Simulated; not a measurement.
# The vacancy V_O in Li2O (Fm-3m) at charge +2, part 2 of 2

Wanted: the geometry of V_O at charge +2 in Li2O (Fm-3m), and the states that it brings. We take a cell of 81 host atoms with 1 O taken out.

Plane-wave PAW DFT, PBEsol; relaxation and single points of a defect supercell at fixed charge in a uniform background.

So far: Starting point; Geometry, PBEsol.

## Step 3: Levels and charges at this geometry

Level of this step: plane-wave PAW DFT, PBEsol; single point of a charged defect supercell on the structure relaxed with PBEsol; PAW set soft_1.

Defect states can disperse in a cell of this size, so the energy is taken again at a 2×2×2 shifted mesh, on the relaxed structure. This run also reports how far each state near the gap is spread.

The sampling is now a 2×2×2 shifted mesh.

qp2.point/input.yaml reads:

```yaml
crystal:
  checkpoint: "../qp2.relax.run"
  host: checkpoint
total_charge: 2
basis:
  ecutwfc: 420
  xc_grid: 2
hamiltonian:
  xc: pbesol
  pseudopotentials: { kind: paw, paw: { folder: soft_1 }, xc_functional: pbe }
kpoints:
  mp_grid: { grid: [2, 2, 2], shift: [0.5, 0.5, 0.5] }
scf:
  occupations: { method: fermi_dirac, width: 0.01 }
  max_iter: 100
output:
  forces: true
  eigenvalues: true
  charged_corrections:
    epsilon: 2.94
    static_epsilon: 7.44
    defect_position: [0.666667, 0.333333, 0.666667]
  eigenstates: { localisation: true }
  populations: true
  band_densities: [{ bands: [v1, v1] }, { bands: [c1, c1] }]
  write_density: true
  write_potential: true
  volumetric_format: npy
checkpoint:
  read: "../qp2.relax.run"
  write: "../qp2.point.run"
  compress: false
  write_wavefunctions: false
  write_every: 100000
```

Run with:

```bash
$ dft run input.yaml --threads 4 --pin off --max-ram 7536MiB --backend cpu --events-out ev --progress --plain --runs-dir out
```

Numbers of over 12 decimals in the logs are rounded to 6 here.

What it wrote:

```text
[...]
crystal.checkpoint: the structure is that of <dir>, a `relax` run, at its step 6: its result, under pbesol at a charge of 2 e; 80 atoms read, 0 with a starting moment; crystal.structure_sha256 for this input is
[...]
Crystal: 80 atoms, lattice volume = 647.690 Å³
Basis set: ecut = 420 eV, 12627 PW (Γ), exchange–correlation on 144×144×144 points (8 copies of the dense FFT grid, shifted against one another)
Bands: 238, of which v1, the nominal top of the filled ones, is band 158 counted from 1 (157 counted from 0)
Symmetry: 1 space group operations
[...]
k-points: 4 of 8 (time reversal used)
[...]
SCF iter   7: F=-25632.544981 eV  HF=-25632.544981 eV  |F-HF|=2.87e-8  |Δ(HF+E_count)|=   1.18e-7  Δρ=2.92e-6  dr2=4.68e-8  ethr=3.16e-11  ⟨swp⟩=22.0  Hψ=7910  notcnv=0
SCF 1 converged in 7 iterations: F = -25632.544981 eV  dr2 = 4.68e-8
[...]
SCF converged after 7 iterations
Free energy (F): -25632.544981 eV
[...]
Internal energy: -25632.544981 eV  (E = F + TS)
E sigma→0 (E₀):  -25632.544981 eV
Fermi energy:    4.164836 eV
[...]
--- Forces (eV/Å), atoms counted from 1 ---
  atom   1  Li     0.01346169     0.01304865     0.00768434
  atom   2  Li    -0.01100611    -0.00975677    -0.01051604
  [... 28 atoms left out ...]
  atom  31  Li     0.01848363     0.01464449     0.01899647
  [... 2 atoms left out ...]
  atom  34  Li    -0.00131875     0.00169041     0.02520678
  [... 4 atoms left out ...]
  atom  39  O      0.01267960    -0.00333230    -0.01221294
  atom  40  Li    -0.00157325     0.02591997    -0.00152663
  [... 3 atoms left out ...]
  atom  44  Li    -0.02825446     0.00153004    -0.00100951
  atom  45  O      0.01388122    -0.00976555    -0.01025896
  [... 12 atoms left out ...]
  atom  58  Li     0.02551964    -0.00167802     0.00130360
  [... 3 atoms left out ...]
  atom  62  Li     0.00443204    -0.02681131     0.00388172
  [... 5 atoms left out ...]
  atom  68  Li    -0.00291028     0.00365589    -0.02645007
  [... 2 atoms left out ...]
  atom  71  Li    -0.02253340    -0.01650127    -0.01890016
  [... 9 atoms left out ...]
  max |Σ_I F_I| component: 1.03e-6 eV/Å
--- Charged-cell corrections in eV (Makov–Payne, q = +2.000 e, ε = 2.940 of the electrons, 7.440 with the ions) ---
[...]
E_corr1          = +3.270030  (monopole, q²α_M/2εL)
  F Makov-Payne    = n/a  (the rows are of the electrons' constant alone; dft place-levels tells what screens the charge)
[...]
--- Band table (eV) ---
[...]
[... further k-points left out ...]
--- Löwdin populations: 80 sites ---
  site symbol       q [e]
     0     Li      2.2808
     1     Li      2.2781
  [... 28 atoms left out ...]
    30     Li      2.2697
  [... 2 atoms left out ...]
    33     Li      2.2697
  [... 4 atoms left out ...]
    38      O      7.2585
    39     Li      2.2698
  [... 3 atoms left out ...]
    43     Li      2.2698
    44      O      7.2582
  [... 12 atoms left out ...]
    57     Li      2.2697
  [... 3 atoms left out ...]
    61     Li      2.2699
  [... 5 atoms left out ...]
    67     Li      2.2698
  [... 2 atoms left out ...]
    70     Li      2.2698
  [... 9 atoms left out ...]
  spilling = 0.013077 (of n_electrons = 316.000000)
--- Band densities, each state counted as filled ---
  window                                       electrons  max residual (eV)  cut levels
  bands: [v1, v1]                               2.000000             3.5e-9           1
  bands: [c1, c1]                               2.000000             9.9e-5           0
```

Wall time 63 s (4 threads of Arm Neoverse V1, shared host); peak memory 3 GiB.

Reading the cycles: dr2 is the Hartree energy of the density residual (eV), the measure of convergence; HF is the Harris–Foulkes estimate of the energy, which meets the free energy F at convergence.

Under PBEsol at a 2×2×2 shifted mesh the largest force component on this structure is 0.03 eV/Å.

From eigenstates.tsv, first k-point; energies on the run's zero. The participation number counts the atoms that a state is spread over, of 80; bands count from 0.

| spin | band | energy (eV) | occupation | participation | largest share on | share |
| --- | --- | --- | --- | --- | --- | --- |
| both | 152 | 2.523 | 2.00 | 26.3 | O60 | 0.09 |
| both | 153 | 2.612 | 2.00 | 32.4 | O12 | 0.05 |
| both | 154 | 2.613 | 2.00 | 32.4 | O74 | 0.05 |
| both | 155 | 2.641 | 2.00 | 24.4 | O21 | 0.08 |
| both | 156 | 2.815 | 2.00 | 27.5 | O12 | 0.06 |
| both | 157 | 2.815 | 2.00 | 27.4 | O60 | 0.06 |
| both | 158 | 5.508 | 0.00 | 14.3 | Li34 | 0.09 |
| both | 159 | 8.416 | 0.00 | 61.3 | Li31 | 0.05 |
| both | 160 | 8.526 | 0.00 | 73.5 | Li26 | 0.02 |
| both | 161 | 8.527 | 0.00 | 73.5 | Li34 | 0.02 |
| both | 162 | 8.552 | 0.00 | 67.0 | Li31 | 0.04 |

Under PBEsol at the first k-point of a 2×2×2 shifted mesh, the highest filled state is spread over 27 of 80 atoms, and the lowest empty one, 2.69 eV above it, is spread over 14 of 80 atoms.

Valence electrons by atom (Löwdin), nearest atoms first, with the excess over far atoms of the same element, which can also hold differences between inequivalent host sites (the log counts sites from 0):

| atom | distance from the centre (Å) | electrons | excess |
| --- | --- | --- | --- |
| Li34 | 2.30 | 2.270 | -0.010 |
| Li44 | 2.30 | 2.270 | -0.010 |
| Li58 | 2.30 | 2.270 | -0.010 |
| Li40 | 2.30 | 2.270 | -0.010 |
| Li68 | 2.30 | 2.270 | -0.010 |
| Li31 | 2.30 | 2.270 | -0.010 |
| Li62 | 2.30 | 2.270 | -0.010 |
| Li71 | 2.31 | 2.270 | -0.010 |

Smooth density of the highest filled band in the ac plane at fractional y = 0.333, through the centre, with atoms of O within 0.45 Å of it.

Ten steps, logarithmic in the rise over the least value, from '0' (0.00 × 1e-2 Å⁻³) to '9' (7.35 × 1e-2 Å⁻³), each cell a mean:
```
996310014774100135885200136
576420001354210001455310012
234310000122210000123210000
011100000001100000001100000
000000121000000000000001221
200001344310000000000001344
520001367620000000000001367
851000147852000000000000248
874100015874100000000000025
564200002564210000000000003
233100000233210000000000001
011000100011100000000000000
000001222000001111000001111
100012455310002343100001343
410002478631001467421001356
852001369973101368863100247
774100136996310135785210014
454200013676310001354310001
122100001244310000122200000
000000000012100000000000110
100000110000000110000001232
210001233100001333100012455
621001356410002466420002578
963100147841001368863101369
```
Columns run along a (9.7 Å), rows up along c (9.7 Å). Atoms in or near the plane, at fractional coordinates: O at (0.00, 0.00), O at (0.00, 0.34), O at (0.00, 0.67), O at (0.34, 0.00), O at (0.33, 0.33), O at (0.34, 0.67), O at (0.67, 0.00), O at (0.67, 0.34).

Smooth density of the lowest empty band in the ac plane at fractional y = 0.333, through the centre, with atoms of O within 0.45 Å of it.

Values in Å⁻³, 13 rows by 16 columns, each cell a mean:
```
0.00 0.00 0.00 0.00 0.00 0.03 0.03 0.00 0.00 0.00 0.03 0.02 0.00 0.00 0.00 0.00
0.00 0.00 0.00 0.00 0.00 0.00 0.00 0.01 0.02 0.02 0.01 0.00 0.00 0.00 0.00 0.00
0.00 0.00 0.00 0.00 0.00 0.00 0.00 0.02 0.05 0.06 0.06 0.04 0.01 0.00 0.00 0.00
0.01 0.00 0.00 0.00 0.01 0.02 0.01 0.02 0.06 0.09 0.10 0.08 0.05 0.01 0.00 0.02
0.03 0.01 0.00 0.00 0.02 0.03 0.03 0.01 0.03 0.08 0.10 0.10 0.08 0.04 0.01 0.04
0.00 0.00 0.00 0.00 0.00 0.00 0.00 0.00 0.01 0.04 0.07 0.08 0.07 0.04 0.01 0.00
0.00 0.00 0.00 0.00 0.00 0.00 0.00 0.00 0.00 0.00 0.02 0.03 0.04 0.02 0.01 0.00
0.00 0.00 0.00 0.00 0.00 0.00 0.00 0.00 0.00 0.00 0.02 0.01 0.01 0.00 0.00 0.02
0.03 0.00 0.00 0.00 0.00 0.00 0.00 0.00 0.00 0.00 0.04 0.02 0.00 0.00 0.00 0.03
0.01 0.01 0.00 0.00 0.00 0.00 0.00 0.00 0.00 0.00 0.01 0.01 0.00 0.00 0.00 0.00
0.00 0.00 0.00 0.00 0.00 0.00 0.00 0.00 0.00 0.00 0.00 0.00 0.00 0.00 0.00 0.00
0.00 0.00 0.00 0.00 0.01 0.00 0.00 0.00 0.00 0.00 0.01 0.00 0.00 0.00 0.00 0.00
0.00 0.00 0.00 0.00 0.02 0.02 0.00 0.00 0.00 0.00 0.03 0.01 0.00 0.00 0.00 0.00
```
Columns run along a (9.7 Å), rows up along c (9.7 Å). Atoms in or near the plane, at fractional coordinates: O at (0.00, 0.00), O at (0.00, 0.34), O at (0.00, 0.67), O at (0.34, 0.00), O at (0.33, 0.33), O at (0.34, 0.67), O at (0.67, 0.00), O at (0.67, 0.34).

Valence density in the ac plane at fractional y = 0.333, through the centre, with atoms of O within 0.45 Å of it. It is the smooth field of the valence electrons, not physical close to the nuclei.

Ten even steps from '_' (0.0 e/Å³) to '@' (6.9 e/Å³), each cell a mean:
```
%%++..________..==%%**..________..==%%**..________..==
::::..____________::::..__________..::::..____________
______________________________________________________
______________________________________________________
______________________________________________________
______________....________________________________....
--..__________::==--..____________________________::++
@@==__________::##@@==..__________________________--%%
%%++..________..==%%**..__________________________..==
::::..____________::::..____________________________..
______________________________________________________
______________________________________________________
______________________________________________________
______________....______________....______________....
--..__________::==--..__________::++--..__________::++
@@==..________::%%@@==__________::%%@@==..________--%%
##++..________..==%%++..________..==##++..________..==
::::..__________..::::..____________::::..____________
______________________________________________________
______________________________________________________
______________________________________________________
________________..______________....______________....
--..__________::==--..__________::==--..__________::++
@@==..________::%%@@==..________--%%@@==..________::%%
```
Columns run along a (9.7 Å), rows up along c (9.7 Å). Atoms in or near the plane, at fractional coordinates: O at (0.00, 0.00), O at (0.00, 0.34), O at (0.00, 0.67), O at (0.34, 0.00), O at (0.33, 0.33), O at (0.34, 0.67), O at (0.67, 0.00), O at (0.67, 0.34).

From the caveats of place-levels on the PBEsol run of this state at a 2×2×2 shifted mesh, each cut to its opening words:

- charge +2: it parts from the run that its charge is read beside by 2 carriers, of which the mean alone is read, by its potential at epsilon 2.94, taken for that of held [...]
- charge +2: its displacements don't fall off away from the defect: farther atoms stand 0.024 Å off the host's places

## Step 4: Summary of results

| Item | Value |
| --- | --- |
| charge | +2 |
| total moment | none, the run has no spin polarisation |
| energy gained in the first finished relaxation of this state as set up | 3.86 eV, from the randomly displaced start |
| largest displacement from the ideal sites | 0.33 Å |
| atoms nearest to the centre | Li 2.30, Li 2.30, Li 2.30, Li 2.30, Li 2.30, Li 2.30, Li 2.30, Li 2.31 Å |
| correction by place-levels, image charge and alignment (PBEsol) | 1.00 eV |
| highest filled state at the first k-point | spread over 27 of 80 atoms |
| lowest empty state at the first k-point | 2.69 eV above it, spread over 14 of 80 atoms |

At charge +2 the cell relaxes by 3.86 eV from its start (a figure that depends in part on that start) in its first finished relaxation; after the last one (PBEsol) atoms stand up to 0.33 Å from the ideal sites; at the first k-point the highest filled state is spread over 27 of 80 atoms and the lowest empty one lies 2.69 eV above it. place-levels (PBEsol) holds charge +2 at 0 μB, and puts (+2/+1) at 1.19 eV above the valence top, with a gap of 4.88 eV. The energy fell by 3.863 eV from the randomly displaced start; against the sites as typed, Li71 ends farthest off, by 0.33 Å. Against a neutral run at the same places, place-levels reads the difference in charge as narrow (0.98 Å where it is widest against the cell, wide from 1.37 Å); the carrier so read can be that of either run. What this leaves open: PBEsol makes the gap too small and tends to spread out bound carriers.

[Logs are printed without paths, hosts, clocks, repeated set-up lines and the standing remarks that a program may print on its own settings, such as how far it seeks lower states.]

[Hosts, paths, dates, database ids (printed as entryN), source tags and the programs' standing remarks are cut or masked in the printed files.]

[A defect's name tells the site on which it was built; relaxed atoms can leave that site.]

[For some hosts the program warned that the k-mesh of the response run may be too coarse for force constants and the static dielectric constant; such warnings are not shown here.]
